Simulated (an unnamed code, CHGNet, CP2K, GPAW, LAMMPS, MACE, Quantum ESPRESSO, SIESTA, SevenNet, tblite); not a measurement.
# Which run comes nearest? Water on Al(111) at 330 K (96 atoms)

The cell holds 96 atoms: 36 Al, 20 O and 40 H. Its edges and angles: a = 8.591 Å, b = 9.920 Å, c = 23.017 Å, α = 90.0°, β = 90.0°, γ = 90.0°. It derives from Al (Al(111), 3 layers of 3 x 4 atoms, a = 4.05 A). 20 H2O placed at random, at 0.997 g/cm³, on a fixed slab of Al(111), 3 layers of 3 x 4 atoms, a = 4.05 Å, under 10 Å of vacuum; overlaps pushed apart, then 10 ps at 400 K with 12-6 metals of Heinz, Vaia, Farmer and Naik (J. Phys. Chem. C 112, 17281 (2008)); SPC/E water (Berendsen, Grigera and Straatsma, J. Phys. Chem. 91, 6269 (1987)). Snapshot after 20 ps at 330 K and fixed volume. Regions: solid, 36 atoms (36 Al); liquid, 60 atoms (20 O and 40 H). Vacuum lies along c.

Geometry: as built.

The reference, a calculation:

| Quantity | Value |
| --- | --- |
| method | Kohn-Sham DFT, PBE, SSSP efficiency 1.3.0 pseudopotentials, plane waves (Quantum ESPRESSO 7.5); sssp-pbe-1.3.0-efficiency, cutoffs 60/480 Ry, Γ point |
| r.m.s. force component | 0.4222 eV/Å |
| longest force | 1.465 eV/Å |
| time | 16 min on 4 MPI ranks of Arm Neoverse N1, shared host |
| CPU time | 64 min |

**Question.** The same geometry is run in other programs. How far does each lie from the reference?
- MACE MP-0b2 small potential (MACE MP-0b2 small; 1 thread)
- CP2K PBE, DZVP-UZH, 210/50 Ry, diagonalisation (CP2K 2026.2; 2 threads)
- GPAW PBE, LCAO szp(dzp), h 0.18 Å (GPAW 26.7.0; 1 thread)
- GPAW PBE, LCAO sz(dzp), h 0.18 Å (GPAW 26.7.0; 1 thread)
- GPAW PBE, LCAO dzp, h 0.18 Å (GPAW 26.7.0; 1 thread)
- GPAW PBE, LCAO dzp, h 0.18 Å, other mixer settings (GPAW 26.7.0; 2 MPI ranks)
- CP2K PBE, TZV2P-MOLOPT (SR for Al), 600/50 Ry, diagonalisation (CP2K 2026.2; 2 threads)
- CP2K r2SCAN, SCAN potentials, DZVP-UZH(SCAN), 600/50 Ry, diagonalisation (CP2K 2026.2; 2 threads)
- SevenNet l3i5 potential (SevenNet l3i5; 1 thread)
- CP2K PBE, DZVP-UZH, 600/50 Ry, diagonalisation (CP2K 2026.2; 2 threads)

Differences are against the plane-wave reference, forces as r.m.s. over components; share is that over the reference's r.m.s. force, slope the least-squares factor from reference forces to these. Total energies of different programs have different zeros and aren't compared.

```csv
run,"Δ force, r.m.s. (meV/Å)",share (%),slope,cores,CPU time,memory (GiB)
reference,-,-,-,4,64 min,6.7
MACE MP-0b2 small potential,200,47.4,0.727,1,-,-
"CP2K PBE, DZVP-UZH, 210/50 Ry, diagonalisation (coarse)",118,27.9,0.907,2,-,-
"GPAW PBE, LCAO szp(dzp), h 0.18 Å (coarse)",1281,303,-0.660,1,-,-
"GPAW PBE, LCAO sz(dzp), h 0.18 Å (coarse)",2216,525,-2.142,1,-,-
"GPAW PBE, LCAO dzp, h 0.18 Å",321,76.0,0.570,1,-,-
"GPAW PBE, LCAO dzp, h 0.18 Å, other mixer settings",321,75.9,0.570,2,-,-
"CP2K PBE, TZV2P-MOLOPT (SR for Al), 600/50 Ry, diagonalisation",23.5,5.56,0.996,2,-,-
"CP2K r2SCAN, SCAN potentials, DZVP-UZH(SCAN), 600/50 Ry, diagonalisation",149,35.3,1.232,2,-,-
SevenNet l3i5 potential,186,44.0,0.762,1,-,-
"CP2K PBE, DZVP-UZH, 600/50 Ry, diagonalisation",95.9,22.7,0.890,2,-,-
```

Rows marked coarse were listed beforehand as settings not expected to be converged; some can still land near the reference.

CPU time is summed over cores on a shared host, where runs went side by side, so it is rough. Memory under MPI is the largest rank's times the ranks.

The PBE runs in local orbitals, coarse settings apart, differ by 5.6 % (CP2K PBE, TZV2P-MOLOPT (SR for Al), 600/50 Ry, diagonalisation) to 76 % (GPAW PBE, LCAO dzp, h 0.18 Å); basis, grid and potentials can all enter. Machine-learned potentials differ by 44 % (SevenNet l3i5 potential) to 47 % (MACE MP-0b2 small potential); they were trained on other programs' data. Among those trained on PBE data the slope goes as low as 0.73, with a correlation of 0.88, so directions differ as well as sizes. Rows with another functional or a dispersion term differ by 35 % (CP2K r2SCAN, SCAN potentials, DZVP-UZH(SCAN), 600/50 Ry, diagonalisation), which mixes the change of model with differences of basis and potentials, some of them made for another functional. Runs with settings chosen to be coarse differ by 28 % (CP2K PBE, DZVP-UZH, 210/50 Ry, diagonalisation) to 525 % (GPAW PBE, LCAO sz(dzp), h 0.18 Å), their programs' other errors included. With short bonds to hydrogen, sets of potentials differ among themselves by several per cent in forces even at converged cutoffs, so the reference isn't exact here either. Machine-learned potentials mimic data converged in k, so the reference's own k-point error enters their differences. The network of contacts between molecules at the start is that of the classical potential that made the cell, and needn't be the one that DFT or experiment would give. The electronic-structure runs sample only Γ, in a cell whose shortest periodic width is 9 Å.

[Logs are printed without paths, hosts, clocks, repeated set-up lines and the standing remarks that a program may print on its own settings, such as how far it seeks lower states.]

[Hosts, paths, dates, database ids (printed as entryN), source tags and the programs' standing remarks are cut or masked in the printed files.]
